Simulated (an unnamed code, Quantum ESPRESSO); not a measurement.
**KBr (Pm-3m): converging a phonon run**

Wanted: convergence of the phonon frequencies of KBr (Pm-3m).

Method: DFT LDA, scalar-relativistic, plane waves, PseudoDojo norm-conserving pseudopotentials, in Quantum ESPRESSO 7.5.

## 1. The structure

It takes space group Pm-3m (No. 221, cubic). The conventional cell has a = 4.043 Å, b = 4.043 Å, c = 4.043 Å, α = 90.00°, β = 90.00°, γ = 90.00°. K has 8 Br at 3.50 Å nearest. Nearest to Br lie 8 K at 3.50 Å. Farther neighbours and most contacts between anions are not listed.

## 2. A first look

A cheap run with smearing and empty bands tells whether the crystal has a gap, which decides between fixed occupations and smearing later on.

File probe.in:

```
 &control
    calculation='scf',
    prefix='x',
    outdir='./tmp',
    pseudo_dir='./pseudo',
    tprnfor=.true.,
    tstress=.true.,
    verbosity='high',
 /
 &system
    ibrav=1,
    celldm(1)=7.6411057,
    nat=2,
    ntyp=2,
    ecutwfc=72.0,
    occupations='smearing',
    smearing='gaussian',
    degauss=0.01,
 /
 &electrons
    conv_thr=1.0d-07,
    mixing_beta=0.7,
    electron_maxstep=100,
 /
ATOMIC_SPECIES
 K      39.0983  K.upf
 Br     79.9040  Br.upf
ATOMIC_POSITIONS crystal
 K      0.000000000   0.000000000   0.000000000
 Br     0.500000000   0.500000000   0.500000000
K_POINTS automatic
 4 4 4 0 0 0
```

Run with:

```
OMP_NUM_THREADS=1 mpirun -n 4 pw.x -nk 4 -in probe.in > probe.out
```

The program printed:

```text
[banners, grids, parts of the stress and lines that vanish by symmetry left out]
Program PWSCF v.7.5
     bravais-lattice index     =            1
     lattice parameter (alat)  =       7.6411  a.u.
[...]
kinetic-energy cutoff     =      72.0000  Ry
     charge density cutoff     =     288.0000  Ry
     scf convergence threshold =      1.0E-07
[...]
Exchange-correlation= SLA  PW   NOGX NOGC
                           (   1   4   0   0   0   0   0)
[...]
48 Sym. Ops., with inversion, found
[...]
(     0          1          0      )
                  (     0          0          1      )
[...]
(  0.0000000  1.0000000  0.0000000 )
                  (  0.0000000  0.0000000  1.0000000 )
[...]
(     0         -1          0      )
                  (     0          0          1      )
[...]
(  0.0000000 -1.0000000  0.0000000 )
[...]
(     0          0          1      )
                  (     1          0          0      )
[...]
( -1.0000000  0.0000000  0.0000000 )
                  (  0.0000000  1.0000000  0.0000000 )
[...]
number of k points=    10  Gaussian smearing, width (Ry)=  0.0100
[...]
End of self-consistent calculation
[...]
the Fermi energy is     3.0840 ev
!    total energy              =     -91.65473732 Ry
[...]
convergence has been achieved in   6 iterations
[...]
atom    1 type  1   force =     0.00000000    0.00000000    0.00000000
     atom    2 type  2   force =     0.00000000    0.00000000    0.00000000
[...]
Total force =     0.000000     Total SCF correction =     0.000000
[...]
total   stress  (Ry/bohr**3)                   (kbar)     P=      -26.20
[...]
XML data file, charge density, pseudopotentials, collected wavefunctions

   JOB DONE.
```

Run time: 3 s. Hardware: 4 MPI ranks of Arm Neoverse V2, shared host; 12 s of CPU time.

This step gave:

| Quantity | Value |
| --- | --- |
| volume per atom | 33.06 Å³ |
| pressure | -2.62 GPa |
| gap on the k-mesh | 3.468 eV |

A gap of 3.5 eV opens on this mesh, so the crystal is taken as an insulator; the start stands at -2.6 GPa.

## 3. Relaxing the cell and atoms

Frequencies change by per cents with a per cent of volume, so the structure is first brought to rest at this level of theory.

File relax.in:

```
 &control
    calculation='vc-relax',
    prefix='x',
    outdir='./tmp',
    pseudo_dir='./pseudo',
    tprnfor=.true.,
    tstress=.true.,
    forc_conv_thr=2.0d-05,
    etot_conv_thr=1.0d-07,
    nstep=40,
 /
 &system
    ibrav=1,
    celldm(1)=7.6411057,
    nat=2,
    ntyp=2,
    ecutwfc=72.0,
    occupations='fixed',
    nbnd=10,
 /
 &electrons
    conv_thr=1.0d-11,
    mixing_beta=0.7,
    electron_maxstep=100,
 /
 &ions
 /
 &cell
    press_conv_thr=0.1,
 /
ATOMIC_SPECIES
 K      39.0983  K.upf
 Br     79.9040  Br.upf
ATOMIC_POSITIONS crystal
 K      0.000000000   0.000000000   0.000000000
 Br     0.500000000   0.500000000   0.500000000
K_POINTS automatic
 6 6 6 0 0 0
```

Run with:

```
OMP_NUM_THREADS=1 mpirun -n 4 pw.x -nk 4 -in relax.in > relax.out
```

The program printed:

```text
[banners, grids, parts of the stress and lines that vanish by symmetry left out]
[banner, memory and clock lines left out]
Program PWSCF v.7.5

[...]
kinetic-energy cutoff     =      72.0000  Ry
     charge density cutoff     =     288.0000  Ry
     scf convergence threshold =      1.0E-11
[...]
energy convergence thresh.=      1.0E-07
     force convergence thresh. =      2.0E-05
     press convergence thresh. =      1.0E-01
     Exchange-correlation= SLA  PW   NOGX NOGC
                           (   1   4   0   0   0   0   0)
[...]
48 Sym. Ops., with inversion, found
[...]
number of k points=    20
[...]
End of self-consistent calculation
[...]
highest occupied, lowest unoccupied level (ev):     2.0599    5.5333
!    total energy              =     -91.65509300 Ry
[...]
convergence has been achieved in   9 iterations
[...]
atom    1 type  1   force =     0.00000000    0.00000000    0.00000000
     atom    2 type  2   force =     0.00000000    0.00000000    0.00000000
     Total force =     0.000000     Total SCF correction =     0.000000
[...]
total   stress  (Ry/bohr**3)                   (kbar)     P=      -26.59
[...]
number of bfgs steps    =   0
[...]
CELL_PARAMETERS (alat=  7.64110570)
[...]
ATOMIC_POSITIONS (crystal)
K                0.0000000000        0.0000000000        0.0000000000
Br               0.5000000000        0.5000000000        0.5000000000
[...]
New effective cutoffs (rho, wfc):  289.98   72.65
[...]
End of self-consistent calculation
[...]
highest occupied, lowest unoccupied level (ev):     2.1690    5.6820
!    total energy              =     -91.65615350 Ry
[...]
convergence has been achieved in   7 iterations
[...]
atom    1 type  1   force =     0.00000000    0.00000000    0.00000000
     atom    2 type  2   force =     0.00000000    0.00000000    0.00000000
     Total force =     0.000000     Total SCF correction =     0.000000
[...]
total   stress  (Ry/bohr**3)                   (kbar)     P=      -25.22
[...]
number of bfgs steps    =   1
[...]
WARNING: bfgs curvature condition failed, Theta= 0.851
[...]
CELL_PARAMETERS (alat=  7.64110570)
[...]
ATOMIC_POSITIONS (crystal)
K                0.0000000000        0.0000000000        0.0000000000
Br               0.5000000000        0.5000000000        0.5000000000
[...]
New effective cutoffs (rho, wfc):  293.97   73.65
[...]
End of self-consistent calculation
[...]
highest occupied, lowest unoccupied level (ev):     2.3373    5.9119
!    total energy              =     -91.65761638 Ry
[...]
convergence has been achieved in   9 iterations
[...]
atom    1 type  1   force =     0.00000000    0.00000000    0.00000000
     atom    2 type  2   force =     0.00000000    0.00000000    0.00000000
     Total force =     0.000000     Total SCF correction =     0.000000
[...]
total   stress  (Ry/bohr**3)                   (kbar)     P=      -22.93
[...]
number of bfgs steps    =   2
[...]
CELL_PARAMETERS (alat=  7.64110570)
[...]
ATOMIC_POSITIONS (crystal)
[...]
New effective cutoffs (rho, wfc):  300.11   75.18
[...]
End of self-consistent calculation
[...]
atom    1 type  1   force =     0.00000000    0.00000000    0.00000000
     atom    2 type  2   force =     0.00000000    0.00000000    0.00000000
     Total force =     0.000000     Total SCF correction =     0.000000
[...]
total   stress  (Ry/bohr**3)                   (kbar)     P=        3.03
[...]
number of bfgs steps    =   5
[...]
New effective cutoffs (rho, wfc):  320.47   80.29
[...]
highest occupied, lowest unoccupied level (ev):     3.5068    7.5351
!    total energy              =     -91.66230532 Ry
[...]
convergence has been achieved in   8 iterations
[...]
atom    1 type  1   force =     0.00000000    0.00000000    0.00000000
     atom    2 type  2   force =     0.00000000    0.00000000    0.00000000
     Total force =     0.000000     Total SCF correction =     0.000000
[...]
total   stress  (Ry/bohr**3)                   (kbar)     P=       -0.32
[...]
number of bfgs steps    =   6
[...]
New effective cutoffs (rho, wfc):  320.74   80.35
[...]
highest occupied, lowest unoccupied level (ev):     3.5193    7.5527
!    total energy              =     -91.66230586 Ry
[...]
convergence has been achieved in   5 iterations
[...]
atom    1 type  1   force =     0.00000000    0.00000000    0.00000000
     atom    2 type  2   force =     0.00000000    0.00000000    0.00000000
     Total force =     0.000000     Total SCF correction =     0.000000
[...]
total   stress  (Ry/bohr**3)                   (kbar)     P=       -0.01
[...]
number of bfgs steps    =   7
[...]
small trust_radius: resetting bfgs history
[...]
CELL_PARAMETERS (alat=  7.64110570)
[...]
ATOMIC_POSITIONS (crystal)
[...]
New effective cutoffs (rho, wfc):  320.75   80.35
[...]
End of self-consistent calculation
[...]
highest occupied, lowest unoccupied level (ev):     3.5193    7.5528
!    total energy              =     -91.66230586 Ry
[...]
convergence has been achieved in   1 iterations
[...]
atom    1 type  1   force =     0.00000000    0.00000000    0.00000000
     atom    2 type  2   force =     0.00000000    0.00000000    0.00000000
     Total force =     0.000000     Total SCF correction =     0.000000
[...]
total   stress  (Ry/bohr**3)                   (kbar)     P=       -0.01
[...]
bfgs converged in   9 scf cycles and   8 bfgs steps
[...]
End of BFGS Geometry Optimization
     Final enthalpy           =     -91.6623058571 Ry
     File ./tmp/x.bfgs deleted, as requested
[...]
CELL_PARAMETERS (alat=  7.64110570)
[...]
ATOMIC_POSITIONS (crystal)
K                0.0000000000        0.0000000000        0.0000000000
Br               0.5000000000        0.5000000000        0.5000000000
[...]
Final scf calculation at the relaxed structure.
[...]
kinetic-energy cutoff     =      72.0000  Ry
     charge density cutoff     =     288.0000  Ry
     scf convergence threshold =      1.0E-13
[...]
press convergence thresh. =      1.0E-01
     Exchange-correlation= SLA  PW   NOGX NOGC
                           (   1   4   0   0   0   0   0)
[...]
48 Sym. Ops., with inversion, found
[...]
number of k points=    20
[...]
c_bands:  1 eigenvalues not converged
     c_bands:  1 eigenvalues not converged
     c_bands:  1 eigenvalues not converged
     c_bands:  1 eigenvalues not converged
[...]
End of self-consistent calculation
[...]
highest occupied, lowest unoccupied level (ev):     3.5193    7.5528
!    total energy              =     -91.66229505 Ry
[...]
convergence has been achieved in  11 iterations
[...]
atom    1 type  1   force =     0.00000000    0.00000000    0.00000000
     atom    2 type  2   force =     0.00000000    0.00000000    0.00000000
     Total force =     0.000000     Total SCF correction =     0.000000
[...]
total   stress  (Ry/bohr**3)                   (kbar)     P=       -0.06
[...]
XML data file, charge density, pseudopotentials, collected wavefunctions
```

Run time: 32 s. Hardware: 4 MPI ranks.

Step by step:

```tsv
step	energy less that of the first step (eV)	largest force (eV/Å)	pressure (GPa)	volume (Å³)
1	0.0000	0.0000	-2.66	66.11
2	-0.0144	0.0000	-2.52	65.22
3	-0.0343	0.0000	-2.29	63.90
4	-0.0599	0.0000	-1.89	61.94
5	-0.0870	0.0000	-1.12	59.09
6	-0.0975	0.0000	0.30	55.39
7	-0.0981	0.0000	-0.03	56.14
8	-0.0981	0.0000	0.00	56.06
9	-0.0981	0.0000	0.00	56.06
10	-0.0980	0.0000	-0.01	56.06
```

```tsv
conventional cell, symmetrised	before	after	change
a (Å)	4.043	3.827	-5.3 %
b (Å)	4.043	3.827	-5.3 %
c (Å)	4.043	3.827	-5.3 %
volume (Å³/atom)	33.06	28.03	-15.2 %
```

The relaxed structure:

```
CELL_PARAMETERS angstrom
3.82733 0.00000 0.00000
0.00000 3.82733 0.00000
0.00000 0.00000 3.82733
ATOMIC_POSITIONS crystal
K 0.00000 0.00000 0.00000
Br 0.50000 0.50000 0.50000
```

The last row of the table of steps is pw.x's closing run on a basis chosen anew for the final cell, so its energy can jump.

Numbers from this step:

```
volume per atom   : 28.03 Å³
pressure          : -0.006000 GPa
gap on the k-mesh : 4.034 eV
```

The volume changes by -15.2 % from the cell with which this run began.

## 4. Self-consistent run for the response

Perturbation theory inherits every error of the wavefunctions, so the threshold is set near the limit of the arithmetic. With a gap, occupations are fixed, which also allows the response to an electric field.

File scf.in:

```
 &control
    calculation='scf',
    prefix='x',
    outdir='./tmp',
    pseudo_dir='./pseudo',
    tprnfor=.true.,
    tstress=.true.,
 /
 &system
    ibrav=1,
    celldm(1)=7.23259792,
    nat=2,
    ntyp=2,
    ecutwfc=72.0,
    occupations='fixed',
    nbnd=10,
 /
 &electrons
    conv_thr=1.0d-12,
    mixing_beta=0.7,
    electron_maxstep=100,
 /
ATOMIC_SPECIES
 K      39.0983  K.upf
 Br     79.9040  Br.upf
ATOMIC_POSITIONS crystal
 K      0.000000000   0.000000000   0.000000000
 Br     0.500000000   0.500000000   0.500000000
K_POINTS automatic
 6 6 6 0 0 0
```

Run with:

```
OMP_NUM_THREADS=1 mpirun -n 4 pw.x -nk 4 -in scf.in > scf.out
```

The program printed:

```text
[banners, grids, parts of the stress and lines that vanish by symmetry left out]
[banner, memory and clock lines left out]
Program PWSCF v.7.5

[...]
kinetic-energy cutoff     =      72.0000  Ry
     charge density cutoff     =     288.0000  Ry
     scf convergence threshold =      1.0E-12
[...]
Exchange-correlation= SLA  PW   NOGX NOGC
                           (   1   4   0   0   0   0   0)
[...]
48 Sym. Ops., with inversion, found
[...]
number of k points=    20
[...]
End of self-consistent calculation
[...]
highest occupied, lowest unoccupied level (ev):     3.5193    7.5528
!    total energy              =     -91.66229505 Ry
[...]
convergence has been achieved in  10 iterations
[...]
atom    1 type  1   force =     0.00000000    0.00000000    0.00000000
     atom    2 type  2   force =     0.00000000    0.00000000    0.00000000
     Total force =     0.000000     Total SCF correction =     0.000000
[...]
total   stress  (Ry/bohr**3)                   (kbar)     P=       -0.06
[...]
XML data file, charge density, pseudopotentials, collected wavefunctions
```

Elapsed: 4 s, on 4 MPI ranks.

The cell stands at -0.0060 GPa, close enough for phonons.

[end of part 1 of 5]

[Host names and launcher messages were left out of these logs when they were recorded.]

[Logs are printed without paths, hosts, clocks, repeated set-up lines and the standing remarks that a program may print on its own settings, such as how far it seeks lower states.]

[Hosts, paths, dates, database ids (printed as entryN), source tags and the programs' standing remarks are cut or masked in the printed files.]
